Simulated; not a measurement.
# What other settings do to the phonons of LaP (Fm-3m)

Wanted: the effect of changed and faulty phonon settings on LaP (Fm-3m).

Program: an electronic-structure code. Level of theory: DFT PBEsol, scalar-relativistic, plane waves, PAW. Results are calculated unless marked as measured.

This is a report of a sequence of runs, with most program output left out.

## (1) The structure

The structure is cubic, space group Fm-3m (No. 225). The conventional cell has a = 5.979 Å, b = 5.979 Å, c = 5.979 Å, α = 90.00°, β = 90.00°, γ = 90.00°. Nearest to La lie 6 P at 2.99 Å. Nearest to P lie 6 La at 2.99 Å. Farther neighbours are not listed.

## (2) Modes at Γ

The cell comes from relaxations at this level that are not shown. The zone centre comes first: it holds the modes that light can see, as far as symmetry allows. No field response is asked, since the mesh shows no gap.

input.yaml

```yaml
crystal:
  lattice:
    - [0.0, 2.9893524227, 2.9893524227]
    - [2.9893524227, 0.0, 2.9893524227]
    - [2.9893524227, 2.9893524227, 0.0]
  atoms:
    - { symbol: La, position: [0.0, 0.0, 0.0] }
    - { symbol: P, position: [0.5, 0.5, 0.5] }
kpoints:
  mp_grid: { grid: [12, 12, 12] }
hamiltonian:
  xc: pbesol
scf:
  occupations: { method: methfessel_paxton, width: 0.15 }
output:
  eigenvalues: true
phonons:
  method: dfpt
```

Launch:

```console
dft run input.yaml --threads 4 --pin off --max-ram 7168MiB --backend cpu --events-out ev --progress --plain --runs-dir out
```

Elapsed: 3.1 s, on 4 threads of AMD EPYC 9R45, shared host; peak memory 0.77 GiB.

Numbers from this step:

```yaml
volume_per_atom: 26.71 Å³
gap_on_the_k_mesh: 0 eV
sum_rule_residual_before_enforcement: 1.98e-4 eV/Å²
point_group: m-3m
highest_optical_mode_at_the_zone_centre_no_lo_to_term: 160.8 cm⁻¹
lowest_optical_zone_centre_mode: 160.8 cm⁻¹
```

Patterns of degenerate modes are one choice out of their space. Modes at Γ, with each element's share of the kinetic energy:

| mode | frequency (cm⁻¹) | symmetry | La % | P % |
| --- | --- | --- | --- | --- |
| 1 | 0.0 | acoustic | 82 | 18 |
| 2 | 0.0 | acoustic | 82 | 18 |
| 3 | 0.0 | acoustic | 82 | 18 |
| 4 | 160.8 | T1u | 18 | 82 |
| 5 | 160.8 | T1u | 18 | 82 |
| 6 | 160.8 | T1u | 18 | 82 |

Displacements in mode 6 (160.8 cm⁻¹), the largest set to 1:
```
La1  0.00  0.00 -0.22
P2   0.00  0.00  1.00
```

Before it was imposed, the acoustic sum rule was missed by 2.0e-4 eV/Å². Small misses are needed for a sound result but don't prove that mesh and cutoff are converged. The lowest optical mode is real, 161 cm⁻¹.

## (3) Response at finite wavevector

Stability and thermal properties need the whole zone. Linear response on a 4×4×4 q mesh gives force constants as far as a supercell of that size would.

Changes to input.yaml since step 2:

```diff
@@ -18 +18,8 @@
   method: dfpt
+  qmesh: [4, 4, 4]
+  temperatures: { t_max: 1000, t_step: 50 }
+  qpath:
+    path:
+      - [[0.0, 0.0, 0.0], [0.5, 0.0, 0.5], [0.625, 0.25, 0.625]]
+      - [[0.375, 0.375, 0.75], [0.0, 0.0, 0.0], [0.5, 0.5, 0.5], [0.5, 0.25, 0.75], [0.5, 0.0, 0.5]]
+    npoints: 10
```

It took 83 s on 4 threads; peak memory 3 GiB; 5.3 min of CPU time.

Numbers from this step:

| Property | Result |
| --- | --- |
| sum-rule residual before enforcement | 1.93e-4 eV/Å² |
| lowest frequency on the path | 0 cm⁻¹ |
| highest frequency on the path or at a solved wavevector | 283.3 cm⁻¹ |
| mean frequency | 163.4 cm⁻¹ |
| Debye temperature (second moment) | 325 K |
| logarithmic mean frequency | 150.1 cm⁻¹ |
| lowest mode on the q mesh (acoustic modes at Γ apart) | 60.88 cm⁻¹ |
| zero-point energy per atom | 30.38 meV |
| heat capacity at 300 K | 23.55 J/(mol atoms K) |
| vibrational entropy at 300 K | 33.85 J/(mol atoms K) |

Frequencies (cm⁻¹) solved at each irreducible wavevector; negative means imaginary. Frequencies by wavevector, by row:

| q in reciprocal lattice units | star | mode 1 | mode 2 | mode 3 | mode 4 | mode 5 | mode 6 |
| --- | --- | --- | --- | --- | --- | --- | --- |
| 0 0 0 | 1 | 0 | 0 | 0 | 160.8 | 160.8 | 160.8 |
| 0 0 0.25 | 8 | 73.1 | 73.1 | 110.1 | 199.1 | 199.1 | 271.6 |
| 0 0 -0.5 | 4 | 101.4 | 101.4 | 167.9 | 212 | 212 | 270.4 |
| 0 0.25 0.25 | 6 | 60.9 | 60.9 | 121.4 | 190.5 | 190.5 | 251.9 |
| 0 0.25 -0.5 | 24 | 98 | 109.7 | 139.8 | 200.9 | 214.5 | 246.9 |
| 0 0.25 -0.25 | 12 | 88 | 102.7 | 146.1 | 210.7 | 212.2 | 260.7 |
| 0 -0.5 -0.5 | 3 | 90.8 | 90.8 | 128.8 | 179.9 | 179.9 | 220.3 |
| 0.25 -0.5 -0.25 | 6 | 111.3 | 111.3 | 129.3 | 213.8 | 213.8 | 232.1 |

Symmetry leaves 8 wavevectors to solve. The lowest mode among them, the acoustic zeros apart, lies at q = (0, 0.25, 0.25) and is real, 60.9 cm⁻¹.

## (4) Test: finite displacements in a 5×5×5 supercell

The change under test: finite displacements in a 5×5×5 supercell. Against the base run the input also has a cap on SCF iterations.

Changes to input.yaml since step 3:

```diff
@@ -14,2 +14,3 @@
   occupations: { method: methfessel_paxton, width: 0.15 }
+  max_iter: 100
 output:
@@ -17,4 +18,4 @@
 phonons:
-  method: dfpt
-  qmesh: [4, 4, 4]
+  method: fd
+  supercell: [5, 5, 5]
   temperatures: { t_max: 1000, t_step: 50 }
```

The job ended after 0.01 s (4 threads; peak memory 0.15 GiB).

The input was rejected at the start.

The program's message: “Error: 3 input errors — fix all and re-run
  1. invalid value for `phonons.supercell`: axis 0: the count 5 must divide kpoints.mp_grid.grid dimension 12 — the displaced supercells solve the k-mesh fol …”

The fault put into the input: a supercell that doesn't divide the k mesh.

## (5) Test: Gaussian smearing 0.01 eV

The change under test: Gaussian smearing 0.01 eV. Smearing changes how the states near the Fermi level or the gap screen a displacement. Against the base run the input also has a 2×2×2 q mesh.

Changes to input.yaml since step 4:

```diff
@@ -13,4 +13,3 @@
 scf:
-  occupations: { method: methfessel_paxton, width: 0.15 }
-  max_iter: 100
+  occupations: { method: gaussian, width: 0.01 }
 output:
@@ -18,4 +17,4 @@
 phonons:
-  method: fd
-  supercell: [5, 5, 5]
+  method: dfpt
+  qmesh: [2, 2, 2]
   temperatures: { t_max: 1000, t_step: 50 }
```

Run time: 14 s. Hardware: 4 threads; peak memory 1.2 GiB.

This step gave:

```yaml
sum_rule_residual_before_enforcement: 2.06e-4 eV/Å²
highest_frequency_on_the_path_or_at_a_solved_wavevector: 270.3 cm⁻¹
mean_frequency: 160.1 cm⁻¹
debye_temperature_second_moment: 315 K
logarithmic_mean_frequency: 149.5 cm⁻¹
highest_optical_mode_at_the_zone_centre_no_lo_to_term: 171.7 cm⁻¹
lowest_optical_zone_centre_mode: 171.7 cm⁻¹
lowest_mode_on_the_q_mesh_acoustic_modes_at_gamma_apart: 91.09 cm⁻¹
zero_point_energy_per_atom: 29.78 meV
heat_capacity_at_300_k: 23.63 J/(mol atoms K)
vibrational_entropy_at_300_k: 33.91 J/(mol atoms K)
```

Frequencies (cm⁻¹) solved at each irreducible wavevector; negative means imaginary. Frequencies by wavevector, by row:

| q in reciprocal lattice units | star | mode 1 | mode 2 | mode 3 | mode 4 | mode 5 | mode 6 |
| --- | --- | --- | --- | --- | --- | --- | --- |
| 0 0 0 | 1 | 0 | 0 | 0 | 171.7 | 171.7 | 171.7 |
| 0 0 -0.5 | 4 | 101.4 | 101.4 | 167.9 | 212 | 212 | 270.3 |
| 0 -0.5 -0.5 | 3 | 91.1 | 91.1 | 128.7 | 180.9 | 180.9 | 220.3 |

Patterns of degenerate modes are one choice out of their space. The modes at Γ (shares of kinetic energy by element, %):

| mode | frequency (cm⁻¹) | symmetry | La % | P % |
| --- | --- | --- | --- | --- |
| 1 | 0.0 | acoustic | 82 | 18 |
| 2 | 0.0 | acoustic | 82 | 18 |
| 3 | 0.0 | acoustic | 82 | 18 |
| 4 | 171.7 | T1u | 18 | 82 |
| 5 | 171.7 | T1u | 18 | 82 |
| 6 | 171.7 | T1u | 18 | 82 |

With Gaussian smearing 0.01 eV the modes at Γ move by up to 10.8 cm⁻¹.

## (6) Test: Fermi-Dirac smearing 0.025 eV

The change under test: Fermi-Dirac smearing 0.025 eV. Smearing changes how the states near the Fermi level or the gap screen a displacement. Against the base run the input also has a 2×2×2 q mesh.

Changes to input.yaml since step 5:

```diff
@@ -13,3 +13,3 @@
 scf:
-  occupations: { method: gaussian, width: 0.01 }
+  occupations: { method: fermi_dirac, width: 0.025 }
 output:
```

Run time: 14 s. Hardware: 4 threads; peak memory 1.1 GiB.

Numbers from this step:

```
sum-rule residual before enforcement                    : 4.67e-5 eV/Å²
highest optical mode at the zone centre (no LO-TO term) : 169.9 cm⁻¹
lowest optical zone-centre mode                         : 169.9 cm⁻¹
lowest mode on the q mesh (acoustic modes at Γ apart)   : 91.02 cm⁻¹
zero-point energy per atom                              : 29.77 meV
```

Frequencies (cm⁻¹) solved at each irreducible wavevector; negative means imaginary. Frequencies by wavevector, by row:

| q in reciprocal lattice units | star | mode 1 | mode 2 | mode 3 | mode 4 | mode 5 | mode 6 |
| --- | --- | --- | --- | --- | --- | --- | --- |
| 0 0 0 | 1 | 0 | 0 | 0 | 169.9 | 169.9 | 169.9 |
| 0 0 -0.5 | 4 | 101.4 | 101.4 | 167.9 | 212 | 212 | 270.3 |
| 0 -0.5 -0.5 | 3 | 91 | 91 | 128.8 | 181.5 | 181.5 | 220.4 |

Patterns of degenerate modes are one choice out of their space. Modes at Γ, with each element's share of the kinetic energy:

| mode | frequency (cm⁻¹) | symmetry | La % | P % |
| --- | --- | --- | --- | --- |
| 1 | 0.0 | acoustic | 82 | 18 |
| 2 | 0.0 | acoustic | 82 | 18 |
| 3 | 0.0 | acoustic | 82 | 18 |
| 4 | 169.9 | T1u | 18 | 82 |
| 5 | 169.9 | T1u | 18 | 82 |
| 6 | 169.9 | T1u | 18 | 82 |

With Fermi-Dirac smearing 0.025 eV the modes at Γ move by up to 9.1 cm⁻¹.

## (7) Test: a typed displacement of 0.08 Å

The change under test: a typed displacement of 0.08 Å. A short step drowns in force noise and a long one picks up anharmonic terms. Against the base run the input also has finite displacements, to which this key belongs, in place of linear response, in a 2×2×2 supercell.

Changes to input.yaml since step 6:

```diff
@@ -13,3 +13,3 @@
 scf:
-  occupations: { method: fermi_dirac, width: 0.025 }
+  occupations: { method: methfessel_paxton, width: 0.15 }
 output:
@@ -17,4 +17,4 @@
 phonons:
-  method: dfpt
-  qmesh: [2, 2, 2]
+  method: fd
+  supercell: [2, 2, 2]
   temperatures: { t_max: 1000, t_step: 50 }
@@ -25 +25,2 @@
     npoints: 10
+  amplitude: 0.08
```

Wall time 46 s (4 threads); peak memory 1.7 GiB; 3 min of CPU time.

This step gave:

```
atoms in the supercell                                  : 16
sum-rule residual before enforcement                    : 7.32e-4 eV/Å²
highest frequency on the path or at a solved wavevector : 270.4 cm⁻¹
mean frequency                                          : 159.5 cm⁻¹
Debye temperature (second moment)                       : 313 K
logarithmic mean frequency                              : 149.1 cm⁻¹
highest optical mode at the zone centre (no LO-TO term) : 161.1 cm⁻¹
lowest optical zone-centre mode                         : 161.1 cm⁻¹
zero-point energy per atom                              : 29.66 meV
heat capacity at 300 K                                  : 23.64 J/(mol atoms K)
vibrational entropy at 300 K                            : 33.97 J/(mol atoms K)
```

Patterns of degenerate modes are one choice out of their space. The modes at Γ (shares of kinetic energy by element, %):

| mode | frequency (cm⁻¹) | symmetry | La % | P % |
| --- | --- | --- | --- | --- |
| 1 | 0.0 | acoustic | 82 | 18 |
| 2 | 0.0 | acoustic | 82 | 18 |
| 3 | 0.0 | acoustic | 82 | 18 |
| 4 | 161.1 | T1u | 18 | 82 |
| 5 | 161.1 | T1u | 18 | 82 |
| 6 | 161.1 | T1u | 18 | 82 |

With finite displacements and a typed displacement of 0.08 Å in place of linear response, the modes at Γ move by up to 0.2 cm⁻¹. The program judged the typed step too long and went on with 0.02 Å, as its log says.

## (8) Results

| Item | Value |
| --- | --- |
| highest optical mode at the zone centre (no LO-TO term), base | 161 cm⁻¹ |
| lowest optical zone-centre mode, base | 161 cm⁻¹ |
| highest optical mode at the zone centre (no LO-TO term), Gaussian smearing 0.01 eV | 172 cm⁻¹ |
| lowest optical zone-centre mode, Gaussian smearing 0.01 eV | 172 cm⁻¹ |
| highest optical mode at the zone centre (no LO-TO term), Fermi-Dirac smearing 0.025 eV | 170 cm⁻¹ |
| lowest optical zone-centre mode, Fermi-Dirac smearing 0.025 eV | 170 cm⁻¹ |
| highest optical mode at the zone centre (no LO-TO term), a typed displacement of 0.08 Å | 161 cm⁻¹ |
| lowest optical zone-centre mode, a typed displacement of 0.08 Å | 161 cm⁻¹ |

In words: Of the tests that ran, the largest move (10.8 cm⁻¹) comes with Gaussian smearing 0.01 eV. With finite displacements in a 5×5×5 supercell the run was refused at the start: a supercell that doesn't divide the k mesh. With Gaussian smearing 0.01 eV the modes at Γ move by up to 10.8 cm⁻¹. With Fermi-Dirac smearing 0.025 eV the modes at Γ move by up to 9.1 cm⁻¹. With finite displacements and a typed displacement of 0.08 Å in place of linear response, the modes at Γ move by up to 0.2 cm⁻¹. The program judged the typed step too long and went on with 0.02 Å, as its log says. With no gap, or one that is small against the smearing, the frequencies hang on the k mesh and the smearing, most of all near Kohn anomalies. A semilocal functional can close a gap that the real compound would have, so the metallic treatment may be an artefact of the level. Spin-orbit coupling is left out, which can matter for the heavy elements here. These are harmonic frequencies at zero temperature: anharmonic shifts, linewidths and thermal expansion are left out.

[Logs are printed without paths, hosts, clocks, repeated set-up lines and the standing remarks that a program may print on its own settings, such as how far it seeks lower states.]

[Hosts, paths, dates, database ids (printed as entryN), source tags and the programs' standing remarks are cut or masked in the printed files.]
